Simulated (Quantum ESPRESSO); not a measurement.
# CuS2 (Villamaninite): which magnetic order is lowest

Does CuS2 (Villamaninite) prefer parallel or opposed moments?

Method: PBEsol; plane waves with GBRV 1.5 PBEsol potentials, no spin-orbit coupling, in Quantum ESPRESSO 7.5.

Most raw output is cut from this account.

**1. Starting point**

Symmetry: Pa-3, No. 205, cubic system. The conventional cell has a = 5.789 Å, b = 5.789 Å, c = 5.789 Å, α = 90.00°, β = 90.00°, γ = 90.00°. Nearest to Cu lie 6 S at 2.45 Å. Nearest to S lie 1 S at 2.03 Å and 3 Cu at 2.45 Å. Farther neighbours and most contacts between anions are not listed.

The cell comes from the Crystallography Open Database.

**2. Run 1, typed as ferro ++++**

The signs are those of the starting moments on the seeded atoms, the atoms that are given a moment.

pw.in

```
&CONTROL
  calculation = 'scf'
  prefix = 'pwscf'
  outdir = './tmp'
  pseudo_dir = './pseudo'
  disk_io = 'nowf'
/
&SYSTEM
  ibrav = 0
  nat = 12
  ntyp = 2
  ecutwfc = 40
  ecutrho = 280
  nbnd = 81
  occupations = 'smearing'
  smearing = 'fd'
  degauss = 0.00367493
  nspin = 2
  starting_magnetization(1) = 0.0526
  starting_magnetization(2) = 0
/
&ELECTRONS
  conv_thr = 2.4d-08
  electron_maxstep = 150
  mixing_beta = 0.3
/
ATOMIC_SPECIES
Cu     63.5460 cu_pbesol_v1.2.uspp.F.UPF
S      32.0600 s_pbesol_v1.4.uspp.F.UPF
CELL_PARAMETERS angstrom
   5.7891000000    0.0000000000    0.0000000000
   0.0000000000    5.7891000000    0.0000000000
   0.0000000000    0.0000000000    5.7891000000
ATOMIC_POSITIONS crystal
Cu      0.0000000000    0.0000000000    0.0000000000
Cu      0.5000000000    0.0000000000    0.5000000000
Cu      0.5000000000    0.5000000000    0.0000000000
Cu      0.0000000000    0.5000000000    0.5000000000
S       0.3987800000    0.3987800000    0.3987800000
S       0.1012200000    0.6012200000    0.8987800000
S       0.8987800000    0.1012200000    0.6012200000
S       0.6012200000    0.8987800000    0.1012200000
S       0.6012200000    0.6012200000    0.6012200000
S       0.8987800000    0.3987800000    0.1012200000
S       0.1012200000    0.8987800000    0.3987800000
S       0.3987800000    0.1012200000    0.8987800000
K_POINTS automatic
4 4 4 0 0 0
```

Started as:

```console
$ OMP_NUM_THREADS=1 mpirun -n 4 pw.x -nk 4 -in pw.in > pw.out
```

Elapsed: 3.1 min, on 4 MPI ranks of Arm Neoverse V1, shared host; peak memory 0.95 GiB.

The spin moment in the atom's sphere vanishes on all atoms.

Read from the output:

```
smearing term TS       : 0.04397 eV
magnetization          : 0 μB
absolute magnetization : 0 μB
final state            : non-magnetic
```

Valence density in the ac plane at fractional y = 0.000, with atoms of Cu within 0.2 Å of it. It is the smooth field of the valence electrons, not physical close to the nuclei.

Ten steps, logarithmic in the rise over the least value, from '_' (0 e/Å³) to '@' (59 e/Å³), each cell a mean:
```
%%++..__....::::......______--##
==::____....::::..__________..--
..______..........______________
__________......____________..__
__________________________......
..____________..::..____....::..
....________::++**==..__....::::
::....____..==%%@@**::__......::
::::....____--##%%++..______....
..::::....__..--==::__________..
........________..______________
......____________..____________
________________........________
::..__________....::::..______..
**==..________..::::::....__::++
@@**::____......::::....__..==%%
```
Columns run along a (5.8 Å), rows up along c (5.8 Å). Atoms in or near the plane, at fractional coordinates: Cu at (0.00, 0.00), Cu at (0.50, 0.50).

**3. Run 2 (antiferro ++−−)**

Edit pw.in of step 2 so:

```diff
@@ -10,6 +10,6 @@
   nat = 12
-  ntyp = 2
+  ntyp = 3
   ecutwfc = 40
   ecutrho = 280
-  nbnd = 81
+  nbnd = 79
   occupations = 'smearing'
@@ -19,3 +19,4 @@
   starting_magnetization(1) = 0.0526
-  starting_magnetization(2) = 0
+  starting_magnetization(2) = -0.0526
+  starting_magnetization(3) = 0
 /
@@ -27,3 +28,4 @@
 ATOMIC_SPECIES
-Cu     63.5460 cu_pbesol_v1.2.uspp.F.UPF
+Cu1    63.5460 cu_pbesol_v1.2.uspp.F.UPF
+Cu2    63.5460 cu_pbesol_v1.2.uspp.F.UPF
 S      32.0600 s_pbesol_v1.4.uspp.F.UPF
@@ -34,6 +36,6 @@
 ATOMIC_POSITIONS crystal
-Cu      0.0000000000    0.0000000000    0.0000000000
-Cu      0.5000000000    0.0000000000    0.5000000000
-Cu      0.5000000000    0.5000000000    0.0000000000
-Cu      0.0000000000    0.5000000000    0.5000000000
+Cu1     0.0000000000    0.0000000000    0.0000000000
+Cu1     0.5000000000    0.0000000000    0.5000000000
+Cu2     0.5000000000    0.5000000000    0.0000000000
+Cu2     0.0000000000    0.5000000000    0.5000000000
 S       0.3987800000    0.3987800000    0.3987800000
```

Wall time 6.3 min (4 MPI ranks); peak memory 1.2 GiB.

The spin moment in the atom's sphere vanishes on all atoms.

Read from the output:

```yaml
smearing_term_ts: 0.04397 eV
magnetization: 0 μB
absolute_magnetization: 0 μB
final_state: non-magnetic
```

Valence density in the ac plane at fractional y = 0.000, with atoms of Cu within 0.2 Å of it. It is the smooth field of the valence electrons, not physical close to the nuclei.

Ten steps, logarithmic in the rise over the least value, from '_' (0 e/Å³) to '@' (59 e/Å³), each cell a mean:
```
%%++..__....::::......______--##
==::____....::::..__________..--
..______..........______________
__________......____________..__
__________________________......
..____________..::..____....::..
....________::++**==..__....::::
::....____..==%%@@**::__......::
::::....____--##%%++..______....
..::::....__..--==::__________..
........________..______________
......____________..____________
________________........________
::..__________....::::..______..
**==..________..::::::....__::++
@@**::____......::::....__..==%%
```
Columns run along a (5.8 Å), rows up along c (5.8 Å). Atoms in or near the plane, at fractional coordinates: Cu at (0.00, 0.00), Cu at (0.50, 0.50).

**4. Start 3: ferri +++−**

Edit pw.in of step 3 so:

```diff
@@ -13,3 +13,3 @@
   ecutrho = 280
-  nbnd = 79
+  nbnd = 80
   occupations = 'smearing'
@@ -38,3 +38,3 @@
 Cu1     0.5000000000    0.0000000000    0.5000000000
-Cu2     0.5000000000    0.5000000000    0.0000000000
+Cu1     0.5000000000    0.5000000000    0.0000000000
 Cu2     0.0000000000    0.5000000000    0.5000000000
```

It took 3.1 min on 4 MPI ranks; peak memory 1 GiB; 12 min of CPU time.

The spin moment in the atom's sphere vanishes on all atoms.

Read from the output:

| Quantity | Value |
| --- | --- |
| smearing term TS | 0.04397 eV |
| magnetization | 0 μB |
| absolute magnetization | 0 μB |
| final state | non-magnetic |

**5. Ranking**

An order is kept where moments of 0.15 μB or more survive with the typed signs; meshes match where a doubled cell samples the same k points as the first cell.

Orders:

```tsv
start	final state	typed order kept	energy over the lowest (meV a seeded atom)	largest site moment (μB)	net moment (μB a cell of the first run)	mesh matched	CPU time (s)
ferro ++++	non-magnetic	no	0	0	0	yes	748.6
antiferro ++--	non-magnetic	no	0	0	0	yes	1518
ferri +++-	non-magnetic	no	0	0	0	yes	738.9
```

**6. Outcome**

```
lowest state found  : non-magnetic (from ferro ++++, antiferro ++-- and ferri +++-)
largest site moment : 0 μB
```

What this shows: The lowest state carries no moment, and no start kept one. Only these 3 starts were compared; other wavevectors, canted and longer-period orders were not. No Hubbard term acts here. In such compounds local and semilocal functionals without one often delocalise the d electrons, and can shrink or lose moments and miss the size, sign and order of the couplings.

[Logs and program files are shortened in this print: banners, set-up blocks, solver, clock and traceback lines can be left out without a mark of their own.]

[Logs are printed without paths, hosts, clocks, repeated set-up lines and the standing remarks that a program may print on its own settings, such as how far it seeks lower states.]

[Hosts, paths, dates, database ids (printed as entryN), source tags and the programs' standing remarks are cut or masked in the printed files.]

[Where a cell is said to come from a database of computed structures, the database is the Materials Project.]
